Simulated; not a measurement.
# Where H_i (bond centre, by F) puts its levels in the gap of NaF (Fm-3m)

Aim: at which Fermi levels does H_i (bond centre, by F) in NaF (Fm-3m) change its charge? The model is a cell of 54 host atoms with 1 H put in.

Method: place-levels on HSE06 runs: charge-transition levels and formation energies with image-charge correction and potential alignment at the atomic sites.

### Step 1. Starting point

The cell holds 55 atoms: 27 Na, 27 F and 1 H. Its edges and angles: a = 9.816 Å, b = 9.816 Å, c = 9.816 Å, α = 60.0°, β = 60.0°, γ = 60.0°. It derives from NaF (space group Fm-3m). Nearest the centre at fractional (0.417, 0.583, 0.583): H55 at 0.00 Å, F28 at 1.16 Å, Na35 at 1.16 Å, Na51 at 2.59 Å, Na47 at 2.59 Å, Na29 at 2.59 Å, Na33 at 2.59 Å, F34 at 2.59 Å.

Structure file:

```xyz
55
Lattice="0.0000 6.9412 6.9412 6.9412 0.0000 6.9412 6.9412 6.9412 0.0000" Properties=species:S:1:pos:R:3 pbc="T T T"
Na    0.0000    0.0000    0.0000
F     2.3137    2.3137    2.3137
Na    2.3137    2.3137    0.0000
F     4.6275    4.6275    2.3137
Na    4.6275    4.6275    0.0000
F     6.9412    6.9412    2.3137
Na    2.3137    0.0000    2.3137
F     4.6275    2.3137    4.6275
Na    4.6275    2.3137    2.3137
F     6.9412    4.6275    4.6275
Na    6.9412    4.6275    2.3137
F     9.2550    6.9412    4.6275
Na    4.6275    0.0000    4.6275
F     6.9412    2.3137    6.9412
Na    6.9412    2.3137    4.6275
F     9.2550    4.6275    6.9412
Na    9.2550    4.6275    4.6275
F    11.5687    6.9412    6.9412
Na    0.0000    2.3137    2.3137
F     2.3137    4.6275    4.6275
Na    2.3137    4.6275    2.3137
F     4.6275    6.9412    4.6275
Na    4.6275    6.9412    2.3137
F     6.9412    9.2550    4.6275
Na    2.3137    2.3137    4.6275
F     4.6275    4.6275    6.9412
Na    4.6275    4.6275    4.6275
F     6.9412    6.9412    6.9412
Na    6.9412    6.9412    4.6275
F     9.2550    9.2550    6.9412
Na    4.6275    2.3137    6.9412
F     6.9412    4.6275    9.2550
Na    6.9412    4.6275    6.9412
F     9.2550    6.9412    9.2550
Na    9.2550    6.9412    6.9412
F    11.5687    9.2550    9.2550
Na    0.0000    4.6275    4.6275
F     2.3137    6.9412    6.9412
Na    2.3137    6.9412    4.6275
F     4.6275    9.2550    6.9412
Na    4.6275    9.2550    4.6275
F     6.9412   11.5687    6.9412
Na    2.3137    4.6275    6.9412
F     4.6275    6.9412    9.2550
Na    4.6275    6.9412    6.9412
F     6.9412    9.2550    9.2550
Na    6.9412    9.2550    6.9412
F     9.2550   11.5687    9.2550
Na    4.6275    4.6275    9.2550
F     6.9412    6.9412   11.5687
Na    6.9412    6.9412    9.2550
F     9.2550    9.2550   11.5687
Na    9.2550    9.2550    9.2550
F    11.5687   11.5687   11.5687
H     8.0981    6.9412    6.9412
```

Known beforehand: the electronic dielectric constant, 1.90, and the static one, 5.29, computed on the host (DFPT, PBEsol).

The cell's shortest repeat is 9.8 Å.

### Step 2. Charge states

Levels follow from differences of total energies between charge states, each relaxed by itself.

Each atom starts 0.05 Å or so off its site in a random direction: a symmetric start keeps its symmetry, and would miss off-centre moves and Jahn–Teller distortions. Forces are taken at one point at (¼, ¼, ¼). The cell holds 1 electron more than the neutral one, with a uniform background that keeps it neutral on the whole.

One of the inputs; charge, spin and start change from state to state.

qm1.relax/input.yaml reads:

```yaml
crystal:
  lattice:
    - [0.0, 2.31374787, 2.31374787]
    - [2.31374787, 0.0, 2.31374787]
    - [2.31374787, 2.31374787, 0.0]
  atoms:
    - { symbol: Na, position: [0.0, 0.0, 0.0] }
    - { symbol: F, position: [0.5, 0.5, 0.5] }
  supercell: [3, 3, 3]
  defects:
    - { interstitial: { symbol: H, position: [0.416667, 0.583333, 0.583333] } }
total_charge: -1
basis:
  ecutwfc: 420
  xc_grid: 2
hamiltonian:
  xc: pbesol
kpoints:
  mp_grid: { grid: [1, 1, 1], shift: [0.25, 0.25, 0.25] }
scf:
  occupations: { method: fixed }
  max_iter: 100
output:
  forces: true
  charged_corrections:
    epsilon: 1.9
    static_epsilon: 5.29
    defect_position: [0.416667, 0.583333, 0.583333]
relax:
  f_tol: 0.02
  max_steps: 60
  random_displacement: { amplitude: 0.05, seed: 9227 }
checkpoint:
  write: "../qm1.relax.run"
  compress: false
  write_wavefunctions: true
  write_every: 100000
```

Command:

```sh
$ dft run input.yaml --threads 32 --pin off --max-ram 84787MiB --backend cuda --events-out ev --progress --plain --runs-dir out --max-vram 78GiB
```

Exact exchange opens the gap and lessens the self-interaction that spreads bound carriers; this run is a single point that starts from the saved hybrid relaxation.

The run of this state that the levels use, under HSE06:

qm1.hybq/input.yaml reads:

```yaml
crystal:
  checkpoint: "../qm1.hrelax.run"
  host: checkpoint
total_charge: -1
basis:
  ecutwfc: 420
  xc_grid: 2
hamiltonian:
  xc: hse06
kpoints:
  mp_grid: { grid: [1, 1, 1], shift: [0.25, 0.25, 0.25] }
scf:
  occupations: { method: fixed }
  max_iter: 100
output:
  forces: true
  charged_corrections:
    epsilon: 1.9
    static_epsilon: 5.29
    defect_position: [0.416667, 0.583333, 0.583333]
  eigenvalues: true
checkpoint:
  read: "../qm1.hrelax.run"
  write: "../qm1.hybq.run"
  compress: false
  write_wavefunctions: false
  write_every: 100000
```

Relaxations under PBEsol at one point at (¼, ¼, ¼); times on 1 × NVIDIA GB200 with 32 threads of Arm Neoverse V2, shared host:

| charge | moment (μB) | occupations | outcome | steps | largest displacement against the far atoms (Å) | time |
| --- | --- | --- | --- | --- | --- | --- |
| −1 | 0 | fixed | converged | 13 | 1.61 | 6.1 s |
| 0 | 1 | fixed | converged | 15 | 1.62 | 9.2 s |
| +1 | 0 | fixed | converged | 13 | 1.15 | 5.8 s |

Relaxations under HSE06 at the zone centre alone; times on 1 × NVIDIA GB200 with 32 threads of Arm Neoverse V2, shared host:

| charge | moment (μB) | occupations | outcome | steps | largest displacement against the far atoms (Å) | time |
| --- | --- | --- | --- | --- | --- | --- |
| −1 | 0 | fixed | converged | 2 | 1.62 | 5.4 s |
| 0 | 1 | fixed | converged | 1 | 1.62 | 5.3 s |
| +1 | 0 | fixed | converged | 3 | 1.15 | 9.2 s |

Single points under HSE06 at one point at (¼, ¼, ¼); times on 1 × NVIDIA GB200 with 32 threads of Arm Neoverse V2, shared host:

| charge | moment (μB) | occupations | outcome | time |
| --- | --- | --- | --- | --- |
| −1 | 0 | fixed | converged | 4.2 s |
| 0 | 1 | fixed | converged | 7.9 s |
| +1 | 0 | fixed | converged | 4.8 s |

Distances (Å) from H55 to the nearest atoms after relaxation with HSE06:

| charge | moment (μB) | 1. | 2. | 3. | 4. | 5. | 6. |
| --- | --- | --- | --- | --- | --- | --- | --- |
| −1 | 0 | Na 1.97 | Na 1.97 | Na 1.97 | Na 1.97 | F 2.39 | F 2.39 |
| 0 | 1 | Na 2.09 | Na 2.09 | Na 2.09 | F 2.09 | Na 2.09 | F 2.10 |
| +1 | 0 | F 1.14 | F 1.14 | Na 2.04 | Na 2.04 | F 2.83 | F 2.83 |

### Step 3. place-levels, HSE06, the zone centre alone

Exact exchange opens the gap and lessens the self-interaction that spreads bound carriers; this run is a single point that starts from the saved hybrid relaxation.

qm1.hyb/input.yaml, as its differences from qm1.hybq/input.yaml of step 2:

```diff
@@ -10,3 +10,3 @@
 kpoints:
-  mp_grid: { grid: [1, 1, 1], shift: [0.25, 0.25, 0.25] }
+  mp_grid: { grid: [1, 1, 1] }
 scf:
@@ -21,5 +21,6 @@
   eigenvalues: true
+  eigenstates: { localisation: true }
 checkpoint:
   read: "../qm1.hrelax.run"
-  write: "../qm1.hybq.run"
+  write: "../qm1.hyb.run"
   compress: false
```

The job ended after 3.2 s (1 × NVIDIA GB200 with 32 threads of Arm Neoverse V2, shared host; peak memory 1.3 GiB).

levels.hyb.yaml reads:

```yaml
host:
  run: host.hyb.run
states: [qm1.hyb.run, q0_M1.hyb.run, qp1.hyb.run]
geometry_from:
  qm1.hyb.run: qm1.hrelax.run
  q0_M1.hyb.run: q0_M1.hrelax.run
  qp1.hyb.run: qp1.hrelax.run
chemical_potentials:
  H:
    energy: -15.897708
    dataset: "<sha256 of the dataset>"
```

Command:

```sh
$ dft place-levels levels.hyb.yaml -- --threads 32 --pin off --max-ram 84787MiB
```

Numbers of over 12 decimals in the logs are rounded to 6 here.

Output:

```text
(+1/0) 6.676 eV above the valence edge, 1.833 eV under the conduction edge; not on the lower envelope
(0/-1) 6.343 eV above the valence edge, 2.166 eV under the conduction edge; not on the lower envelope
(+1/-1) 6.510 eV above the valence edge, 2.000 eV under the conduction edge: charges between them are lowest nowhere
formation energy of charge +1: -3.481 eV with the Fermi level at the valence edge
formation energy of charge 0: +3.196 eV with the Fermi level at the valence edge
formation energy of charge -1: +9.538 eV with the Fermi level at the valence edge
  edges by hse06, gap 8.509 eV; the host is sampled to repeats of 9.82 Å
[... the lines on each state left out ...]
```

Elapsed: 0.17 s, on 32 threads.

Under HSE06 the gap is 8.51 eV, (+1/0) 6.68, (0/−1) 6.34 eV; the steps are inverted, so the lowest state changes at (+1/−1) 6.51 eV.

### Step 4. place-levels, HSE06, one point at (¼, ¼, ¼)

A charged cell interacts with its images and the background, and its potential has another zero than the host's. place-levels removes the first by a point-charge model, screened by the static dielectric constant since the ions have relaxed around the charge, and the second by comparing potentials at atoms far from the defect.

The host is a run of the defect-free crystal in the same cutoffs, grids and k-points, so that basis and sampling errors cancel in part in the differences. The host is run in a cell of 2 atoms on a matching mesh. Its band edges are searched through the zone by a band path, so the gap is smaller than, or equal to, that on the mesh. Chemical potentials are energies per atom of H (H2 molecule), run with the same functional and cutoff.

levels.hybq.yaml reads:

```yaml
host:
  run: host.hybq.run
states: [qm1.hybq.run, q0_M1.hybq.run, qp1.hybq.run]
geometry_from:
  qm1.hybq.run: qm1.hrelax.run
  q0_M1.hybq.run: q0_M1.hrelax.run
  qp1.hybq.run: qp1.hrelax.run
chemical_potentials:
  H:
    energy: -15.897708
    dataset: "<sha256 of the dataset>"
```

Command:

```sh
$ dft place-levels levels.hybq.yaml -- --threads 32 --pin off --max-ram 84787MiB
```

Output:

```text
[... repeated set-up lines and file paths are left out, and long positions are rounded to six places ...]
[...]
formation energy of charge +1: -3.478 eV with the Fermi level at the valence edge
formation energy of charge 0: +3.200 eV with the Fermi level at the valence edge
formation energy of charge -1: +9.569 eV with the Fermi level at the valence edge
  edges by hse06, gap 8.504 eV; the host is sampled to repeats of 9.82 Å
  the defect's cells are sampled to repeats of 9.82 Å, like sampling
  charge +1: -62049.4565 eV with its correction of +0.482 eV, at epsilon 5.29, aligned at sites: +0.0328 eV, mean over 10 atomic sites at or beyond 4.91 Å from the defect at [0.4167, 0.5833, 0.5833], with +0.000000 for the charge's moments and without [...]
  charge 0: +0.000 eV for its dipole among its images, +0.000 omitted
  charge -1: -62037.6731 eV with its correction of +0.438 eV, at epsilon 5.29, aligned at sites: +0.0114 eV, mean over 10 atomic sites at or beyond 4.91 Å from the defect at [0.4167, 0.5833, 0.5833], with +0.000000 for the charge's moments and without [...]
  of the host: a hybrid's levels can ripple along a path where its exchange mesh is coarse, and an extremum then takes the crest, of which none of its warnings tells: converge the edges in the exchange mesh (kpoints.mp_grid)
  of states[2] (qp1.hybq.run): how wide its charge is, is not read beside other atoms or cores, and a band state would take no correction. [...]
  of states[1] (q0_M1.hybq.run): its alignment with the host at atomic sites is doubtful: the cell is too small to show whether the defect's potential has decayed: take a larger one; stability_check_not_made; [...]
  of states[0] (qm1.hybq.run): how wide its charge is, is not read beside other atoms or cores, and a band state would take no correction. [...]
```

Elapsed: 0.15 s, on 32 threads.

Under HSE06 the gap is 8.50 eV, (+1/0) 6.68, (0/−1) 6.37 eV; the steps are inverted, so the lowest state changes at (+1/−1) 6.52 eV; the stage before (HSE06, at other k-points) gave a gap of 8.51 eV and levels within 0.03 eV of these.

Levels between the charges placed, in eV above the valence top:

|  | gap (eV) | (+1/0) | (0/−1) |
| --- | --- | --- | --- |
| HSE06 | 8.50 | 6.68 | 6.37 |

Corrections by state:

| charge | moment (μB) | image terms and alignment (eV) | band filling (eV) | ε used | over the lowest of its charge, as the program ranks them, band filling apart (eV) |
| --- | --- | --- | --- | --- | --- |
| +1 | 0.0 | 0.482 | - | 5.29 | 0.000 |
| 0 | 1.0 | 0.000 | - | - | 0.000 |
| −1 | 0.0 | 0.438 | - | 5.29 | 0.000 |

From the program's caveats on the states, each cut to its opening words:

- charge +1, −1: how wide its charge is, is not read beside other atoms or cores, and a band state would take no correction
- charge +1, 0 (1 μB), −1: its alignment with the host at atomic sites is doubtful: the cell is too small to show whether the defect's potential has decayed: take a larger one
- charge +1: the far atoms show a dipole or second moment of the defect's charge, for which the correction takes or leaves out 0.197 eV: further moments aren't read, and [...]
- charge 0 (1 μB): flagged: stability check not made
- charge −1: its displacements don't fall off away from the defect: farther atoms stand 0.027 Å off the host's places

Chemical potentials of the elements' reference phases, run alike. Formation energy by charge state (elemental references; gap 8.50 eV):

| charge | at valence top (eV) | at conduction bottom (eV) | correction included (eV) |
| --- | --- | --- | --- |
| +1 | -3.48 | 5.03 | 0.48 |
| 0 | 3.20 | 3.20 | 0.00 |
| −1 | 9.57 | 1.06 | 0.44 |

| Fermi level (eV) | lowest formation energy (eV) |
| --- | --- |
| 0.00 | -3.48 |
| 0.77 | -2.71 |
| 1.54 | -1.93 |
| 2.32 | -1.16 |
| 3.09 | -0.39 |
| 3.86 | 0.38 |
| 4.64 | 1.16 |
| 5.41 | 1.94 |
| 6.19 | 2.71 |
| 6.96 | 2.61 |
| 7.73 | 1.84 |
| 8.50 | 1.06 |

### Step 5. Placing the levels, PBE0 form with 0.526 exact exchange

PBE0 form with 0.526 exact exchange on the same structure is run to see how far the result rests on the functional.

qm1.hyb2/input.yaml, as its differences from qm1.hyb/input.yaml of step 3:

```diff
@@ -8,3 +8,3 @@
 hamiltonian:
-  xc: hse06
+  xc: { preset: pbe0, exx: 0.526 }
 kpoints:
@@ -21,6 +21,5 @@
   eigenvalues: true
-  eigenstates: { localisation: true }
 checkpoint:
   read: "../qm1.hrelax.run"
-  write: "../qm1.hyb.run"
+  write: "../qm1.hyb2.run"
   compress: false
```

Elapsed: 4.3 s, on 1 × NVIDIA GB200 with 32 threads; peak memory 1.4 GiB; 10 s of CPU time.

levels.hyb2.yaml reads:

```yaml
host:
  run: host.hyb2.run
states: [qm1.hyb2.run, q0_M1.hyb2.run, qp1.hyb2.run]
geometry_from:
  qm1.hyb2.run: qm1.hrelax.run
  q0_M1.hyb2.run: q0_M1.hrelax.run
  qp1.hyb2.run: qp1.hrelax.run
```

Command:

```sh
$ dft place-levels levels.hyb2.yaml -- --threads 32 --pin off --max-ram 84787MiB
```

Output:

```text
[...]
edges by {"exchange":"pbe","correlation":"pbe","exx":{"coeff":0.526,"omega":null}}, gap 12.633 eV; the host is sampled to repeats of 9.82 Å
[... the lines on each state left out ...]
```

The job ended after 0.16 s (32 threads).

Under PBE0 form with 0.526 exact exchange the gap is 12.63 eV, (+1/0) 9.42, (0/−1) 9.00 eV; the steps are inverted, so the lowest state changes at (+1/−1) 9.21 eV; the stage before (HSE06, at other k-points) gave a gap of 8.50 eV and levels within 2.74 eV of these.

### Step 6. Cost and result

Levels between neighbouring charges, in eV above each run's own valence top:

|  | gap (eV) | (+1/0) | (0/−1) | GPU time a state at this stage (restarts are quicker than cold starts) |
| --- | --- | --- | --- | --- |
| HSE06, zone centre alone | 8.51 | 6.68 | 6.34 | 4.5 s |
| HSE06, (¼, ¼, ¼) | 8.50 | 6.68 | 6.37 | 5.7 s |
| PBE0 form with 0.526 exact exchange on HSE06 structures, zone centre alone | 12.63 | 9.42 | 9.00 | 5.2 s |

### Step 7. Outcome

```json
{
 "gap of the host": "8.50 eV (HSE06)",
 "level (plus 1/0)": "6.68 eV above the valence top, not a change between lowest states",
 "level (0/minus 1)": "6.37 eV above the valence top, not a change between lowest states",
 "level (plus 1/minus 1)": "6.52 eV above the valence top",
 "lowest of the charges placed, just above the valence top (0.02 eV)": "+1",
 "lowest of the charges placed, just below the conduction bottom (0.02 eV)": "−1",
 "lowest formation energy at mid-gap of the charges run, elemental references": "0.77 eV"
}
```

**Reading.** Of the charges placed (−1, 0 and +1), the lowest changes at 6.52 eV (+1/−1) above the valence top, in a gap of 8.50 eV. (+1/−1) passes over charge 0, which lies 0.15 eV above the two there; a lower structure or spin state of it, if missed, would change that. Charges above +1 and below −1 were not placed, so these runs say nothing of levels that involve them. States placed: +1 at 0 μB; 0 at 1 μB; −1 at 0 μB. Other spin states or structures, where not listed, weren't placed. At charge −1, 0 and +1 the atom put in ends up to 1.6 Å from its starting place, so the name tells the start alone and the levels can join different sites. H is taken at its element; compounds, which aren't counted here, bound the chemical potentials and would shift these formation energies. The program doubts the alignment of potentials for at least one state, a sign that the cell is small. Keep in mind: one k-point off the zone centre stands for the whole zone; where a gas molecule sets a chemical potential or the host's formation energy, its binding is uncorrected.

[Logs are printed without paths, hosts, clocks, repeated set-up lines and the standing remarks that a program may print on its own settings, such as how far it seeks lower states.]

[Hosts, paths, dates, database ids (printed as entryN), source tags and the programs' standing remarks are cut or masked in the printed files.]

[Where a table of states has a column of steps, it counts the stored structures, which are thinned; the runs took as many ionic steps or more.]

[A defect's name tells the site on which it was built; relaxed atoms can leave that site.]

[For some hosts the program warned that the k-mesh of the response run may be too coarse for force constants and the static dielectric constant; such warnings are not shown here.]
